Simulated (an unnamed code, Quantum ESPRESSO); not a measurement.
# Polarisability and absorbance of two-dimensional WSO (model structure), part 3 of 4

Aim: how much light one layer of WSO (model structure) absorbs, and at which energies. The cell was made here by substitution or stacking, whether or not such a phase is known. The cell is first relaxed with the unnamed code.

Quantum ESPRESSO 7.5; DFT, PBE, plane waves with norm-conserving potentials (PseudoDojo), scalar-relativistic, independent-particle optical response without local fields and without the non-local commutator.

So far. Step 3 (Ground state): There is a gap, 1.56 eV on this mesh (points off the mesh can give less), so no carriers' term is needed.

## Step 4: Ground state with the final occupations

Level of this step: DFT, PBE, plane waves with norm-conserving potentials (PseudoDojo), scalar-relativistic, ground state (Quantum ESPRESSO).

With the gap or the metal settled, the ground state is repeated with the fitting occupations, and the later steps take its density.

The input, scf.in:

```
&control
  calculation = 'scf'
  prefix = 'x'
  outdir = './tmp'
  pseudo_dir = './'
  verbosity = 'high'
/
&system
  ibrav = 0
  nat = 3
  ntyp = 3
  ecutwfc = 90
  occupations = 'fixed'
/
&electrons
  conv_thr = 1e-09
  electron_maxstep = 100
/
ATOMIC_SPECIES
  W 1.0 W.upf
  S 1.0 S.upf
  O 1.0 O.upf
CELL_PARAMETERS angstrom
  3.005420433629 0.000000000000 0.000000000000
  1.502710216814 2.602770444575 0.000000000000
  0.000000000000 0.000000000000 19.130357000000
ATOMIC_POSITIONS crystal
  W 0.333333333333 0.333333333333 0.512267412200
  S 1.000000000000 0.000000000000 0.426797717400
  O 1.000000000000 0.000000000000 0.573202282600
K_POINTS automatic
  9 9 1 0 0 0
```

Command:

```
mpirun -n 4 pw.x -nk 4 -in scf.in
```

Output:

```text
[banner, memory and clock lines left out]

     using ibrav=0 with symmetry is DISCOURAGED, use correct ibrav instead

     G-vector sticks info

     bravais-lattice index     =            0
     lattice parameter (alat)  =       5.6794  a.u.
     unit-cell volume          =    1009.8591 (a.u.)^3
     number of atoms/cell      =            3
     number of atomic types    =            3
     number of electrons       =        26.00
     number of Kohn-Sham states=           13
     kinetic-energy cutoff     =      90.0000  Ry
     charge density cutoff     =     360.0000  Ry
     scf convergence threshold =      1.0E-09
     mixing beta               =       0.7000
     number of iterations used =            8  plain     mixing
     Exchange-correlation= PBE
                           (   1   4   3   4   0   0   0)

     celldm(1)=   5.679422  celldm(2)=   0.000000  celldm(3)=   0.000000
     celldm(4)=   0.000000  celldm(5)=   0.000000  celldm(6)=   0.000000

     crystal axes: (cart. coord. in units of alat)
               a(1) = (   1.000000   0.000000   0.000000 )
               a(2) = (   0.500000   0.866025   0.000000 )
               a(3) = (   0.000000   0.000000   6.365285 )

     reciprocal axes: (cart. coord. in units 2 pi/alat)
               b(1) = (  1.000000 -0.577350  0.000000 )
               b(2) = (  0.000000  1.154701  0.000000 )
               b(3) = (  0.000000  0.000000  0.157102 )

     ./W.upf
     Pseudo is Norm-conserving + core correction, Zval = 14.0
     Generated using ONCVPSP code by D. R. Hamann
     Using radial grid of 1396 points,  8 beta functions with:
                l(1) =   0
                l(2) =   0
                l(3) =   1
                l(4) =   1
                l(5) =   2
                l(6) =   2
                l(7) =   3
                l(8) =   3

     ./S.upf
     Pseudo is Norm-conserving + core correction, Zval =  6.0
     Generated using ONCVPSP code by D. R. Hamann
     Using radial grid of 1146 points,  6 beta functions with:
                l(1) =   0
                l(2) =   0
                l(3) =   1
                l(4) =   1
                l(5) =   2
                l(6) =   2

     ./O.upf
     Pseudo is Norm-conserving + core correction, Zval =  6.0
     Generated using ONCVPSP code by D. R. Hamann
     Using radial grid of  936 points,  5 beta functions with:
                l(1) =   0
                l(2) =   0
                l(3) =   1
                l(4) =   1
                l(5) =   2

     atomic species   valence    mass     pseudopotential
     W                14.00     1.00000     W ( 1.00)
     S                 6.00     1.00000     S ( 1.00)
     O                 6.00     1.00000     O ( 1.00)

      6 Sym. Ops. (no inversion) found

                                    s                        frac. trans.

     [... symmetry matrices left out ...]
   Cartesian axes

     site n.     atom                  positions (alat units)
         1        W      tau(   1) = (   0.5000000   0.2886751   3.2607280  )
         2        S      tau(   2) = (   1.0000000   0.0000000   2.7166890  )
         3        O      tau(   3) = (   1.0000000   0.0000000   3.6485958  )

   Crystallographic axes

     site n.     atom                  positions (cryst. coord.)
         1        W      tau(   1) = (  0.3333333  0.3333333  0.5122674  )
         2        S      tau(   2) = (  1.0000000  0.0000000  0.4267977  )
         3        O      tau(   3) = (  1.0000000  0.0000000  0.5732023  )

     number of k points=    12
                       cart. coord. in units 2pi/alat
        k(    1) = (   0.0000000   0.0000000   0.0000000), wk =   0.0246914
        k(    2) = (   0.0000000   0.1283001   0.0000000), wk =   0.1481481
        k(    3) = (   0.0000000   0.2566001   0.0000000), wk =   0.1481481
        k(    4) = (   0.0000000   0.3849002   0.0000000), wk =   0.1481481
        k(    5) = (   0.0000000   0.5132002   0.0000000), wk =   0.1481481
        k(    6) = (   0.1111111   0.1924501   0.0000000), wk =   0.1481481
        k(    7) = (   0.1111111   0.3207501   0.0000000), wk =   0.2962963
        k(    8) = (   0.1111111   0.4490502   0.0000000), wk =   0.2962963
        k(    9) = (   0.1111111  -0.5773503   0.0000000), wk =   0.1481481
        k(   10) = (   0.2222222   0.3849002   0.0000000), wk =   0.1481481
        k(   11) = (   0.2222222  -0.6415003   0.0000000), wk =   0.2962963
        k(   12) = (   0.3333333  -0.5773503   0.0000000), wk =   0.0493827

                       cryst. coord.
        k(    1) = (   0.0000000   0.0000000   0.0000000), wk =   0.0246914
        k(    2) = (   0.0000000   0.1111111   0.0000000), wk =   0.1481481
        k(    3) = (   0.0000000   0.2222222   0.0000000), wk =   0.1481481
        k(    4) = (   0.0000000   0.3333333   0.0000000), wk =   0.1481481
        k(    5) = (   0.0000000   0.4444444   0.0000000), wk =   0.1481481
        k(    6) = (   0.1111111   0.2222222   0.0000000), wk =   0.1481481
        k(    7) = (   0.1111111   0.3333333   0.0000000), wk =   0.2962963
        k(    8) = (   0.1111111   0.4444444   0.0000000), wk =   0.2962963
        k(    9) = (   0.1111111  -0.4444444   0.0000000), wk =   0.1481481
        k(   10) = (   0.2222222   0.4444444   0.0000000), wk =   0.1481481
        k(   11) = (   0.2222222  -0.4444444   0.0000000), wk =   0.2962963
        k(   12) = (   0.3333333  -0.3333333   0.0000000), wk =   0.0493827

     Dense  grid:   116499 G-vectors     FFT dimensions: (  36,  36, 225)

     Initial potential from superposition of free atoms

     starting charge      25.9995, renormalised to      26.0000

     negative rho (up, down):  1.145E-05 0.000E+00
     Starting wfcs are   18 randomized atomic wfcs

     Self-consistent Calculation

     iteration #  1     ecut=    90.00 Ry     beta= 0.70
     Davidson diagonalization with overlap

------------------
     ethr =  1.00E-02,  avg # of iterations =  2.0

     total energy              =    -206.67074314 Ry
     estimated scf accuracy    <       0.51226973 Ry

     iteration #  2     ecut=    90.00 Ry     beta= 0.70
     Davidson diagonalization with overlap

------------------
     ethr =  1.97E-03,  avg # of iterations = 10.3

     total energy              =    -205.89729441 Ry
     estimated scf accuracy    <       7.32404281 Ry

     iteration #  3     ecut=    90.00 Ry     beta= 0.70
[...]
iteration #  4     ecut=    90.00 Ry     beta= 0.70
     Davidson diagonalization with overlap

------------------
     ethr =  1.97E-03,  avg # of iterations =  3.0

     total energy              =    -206.97083984 Ry
     estimated scf accuracy    <       0.05581997 Ry

     iteration #  5     ecut=    90.00 Ry     beta= 0.70
     Davidson diagonalization with overlap

------------------
     ethr =  2.15E-04,  avg # of iterations =  3.8

     negative rho (up, down):  1.077E-06 0.000E+00

     total energy              =    -206.97056253 Ry
     estimated scf accuracy    <       0.02558577 Ry

     iteration #  6     ecut=    90.00 Ry     beta= 0.70
     Davidson diagonalization with overlap

------------------
     ethr =  9.84E-05,  avg # of iterations =  3.7

     total energy              =    -206.97492237 Ry
     estimated scf accuracy    <       0.00073564 Ry

     iteration #  7     ecut=    90.00 Ry     beta= 0.70
     Davidson diagonalization with overlap

------------------
     ethr =  2.83E-06,  avg # of iterations =  6.2

     negative rho (up, down):  2.350E-07 0.000E+00

     total energy              =    -206.97584867 Ry
     estimated scf accuracy    <       0.00024385 Ry

     iteration #  8     ecut=    90.00 Ry     beta= 0.70
     Davidson diagonalization with overlap

------------------
     ethr =  9.38E-07,  avg # of iterations =  1.6

     negative rho (up, down):  2.313E-08 0.000E+00

     total energy              =    -206.97581405 Ry
     estimated scf accuracy    <       0.00016222 Ry

     iteration #  9     ecut=    90.00 Ry     beta= 0.70
     Davidson diagonalization with overlap

------------------
     ethr =  6.24E-07,  avg # of iterations =  2.2

     total energy              =    -206.97582525 Ry
     estimated scf accuracy    <       0.00003468 Ry

     iteration # 10     ecut=    90.00 Ry     beta= 0.70
     Davidson diagonalization with overlap

------------------
     ethr =  1.33E-07,  avg # of iterations =  4.8

     total energy              =    -206.97583636 Ry
     estimated scf accuracy    <       0.00000863 Ry

     iteration # 11     ecut=    90.00 Ry     beta= 0.70
     Davidson diagonalization with overlap

------------------
     ethr =  3.32E-08,  avg # of iterations =  2.9

     total energy              =    -206.97583576 Ry
     estimated scf accuracy    <       0.00000309 Ry

     iteration # 12     ecut=    90.00 Ry     beta= 0.70
     Davidson diagonalization with overlap

------------------
     ethr =  1.19E-08,  avg # of iterations =  4.5

     total energy              =    -206.97583679 Ry
     estimated scf accuracy    <       0.00000078 Ry

     iteration # 13     ecut=    90.00 Ry     beta= 0.70
     Davidson diagonalization with overlap

------------------
     ethr =  2.99E-09,  avg # of iterations =  3.2

     total energy              =    -206.97583688 Ry
     estimated scf accuracy    <       0.00000015 Ry

     iteration # 14     ecut=    90.00 Ry     beta= 0.70
     Davidson diagonalization with overlap

------------------
     ethr =  5.86E-10,  avg # of iterations =  5.2

     total energy              =    -206.97583688 Ry
     estimated scf accuracy    <       0.00000027 Ry

     iteration # 15     ecut=    90.00 Ry     beta= 0.70
     Davidson diagonalization with overlap

------------------
     ethr =  5.86E-10,  avg # of iterations =  3.5

     total energy              =    -206.97583690 Ry
     estimated scf accuracy    <       0.00000003 Ry

     iteration # 16     ecut=    90.00 Ry     beta= 0.70
     Davidson diagonalization with overlap

------------------
     ethr =  9.85E-11,  avg # of iterations =  5.9

     total energy              =    -206.97583692 Ry
     estimated scf accuracy    <       0.00000003 Ry

     iteration # 17     ecut=    90.00 Ry     beta= 0.70
     Davidson diagonalization with overlap

------------------
     ethr =  9.85E-11,  avg # of iterations =  1.2

     total energy              =    -206.97583691 Ry
     estimated scf accuracy    <       0.00000002 Ry

     iteration # 18     ecut=    90.00 Ry     beta= 0.70
     Davidson diagonalization with overlap

------------------
     ethr =  7.37E-11,  avg # of iterations =  3.3

     End of self-consistent calculation

          k = 0.0000 0.0000 0.0000 ( 14659 PWs)   bands (ev):

   -75.3485 -39.6378 -39.2854 -39.2854 -19.8624 -15.4816  -7.7836  -5.5812
    -5.5812  -3.8822  -2.6188  -2.6188  -0.4031

     occupation numbers
     1.0000   1.0000   1.0000   1.0000   1.0000   1.0000   1.0000   1.0000
     1.0000   1.0000   1.0000   1.0000   1.0000

          k = 0.0000 0.1283 0.0000 ( 14623 PWs)   bands (ev):

   -75.3442 -39.6241 -39.3591 -39.3016 -19.7739 -15.3442  -7.5432  -5.9020
    -5.4725  -3.9217  -2.9972  -2.7957  -0.6449

     occupation numbers
     1.0000   1.0000   1.0000   1.0000   1.0000   1.0000   1.0000   1.0000
     1.0000   1.0000   1.0000   1.0000   1.0000

          k = 0.0000 0.2566 0.0000 ( 14589 PWs)   bands (ev):

   -75.3331 -39.5907 -39.5405 -39.3426 -19.5753 -14.9349  -7.1075  -6.3099
    -5.3186  -4.7167  -3.2612  -3.0019  -1.3955

     occupation numbers
     1.0000   1.0000   1.0000   1.0000   1.0000   1.0000   1.0000   1.0000
     1.0000   1.0000   1.0000   1.0000   1.0000

          k = 0.0000 0.3849 0.0000 ( 14573 PWs)   bands (ev):

   -75.3206 -39.7454 -39.5476 -39.3887 -19.3934 -14.3255  -7.4020  -6.1752
    -5.5664  -5.3736  -3.3777  -2.9087  -1.9419

     occupation numbers
     1.0000   1.0000   1.0000   1.0000   1.0000   1.0000   1.0000   1.0000
     1.0000   1.0000   1.0000   1.0000   1.0000

     [... further k points left out ...]

     highest occupied level (ev):    -0.4031

!    total energy              =    -206.97583692 Ry
     estimated scf accuracy    <          8.5E-10 Ry

     The total energy is the sum of the following terms:
     one-electron contribution =   -1224.10446101 Ry
     hartree contribution      =     612.01969811 Ry
     xc contribution           =     -47.83307353 Ry
     ewald contribution        =     452.94199951 Ry

     convergence has been achieved in  18 iterations

     XML data file, charge density, pseudopotentials, collected wavefunctions

```

(Continued in part 4 of 4.)

[Machine, clock, banner and «Message from routine» lines are left out of the logs.]

[Logs are printed without paths, hosts, clocks, repeated set-up lines and the standing remarks that a program may print on its own settings, such as how far it seeks lower states.]

[Hosts, paths, dates, database ids (printed as entryN), source tags and the programs' standing remarks are cut or masked in the printed files.]
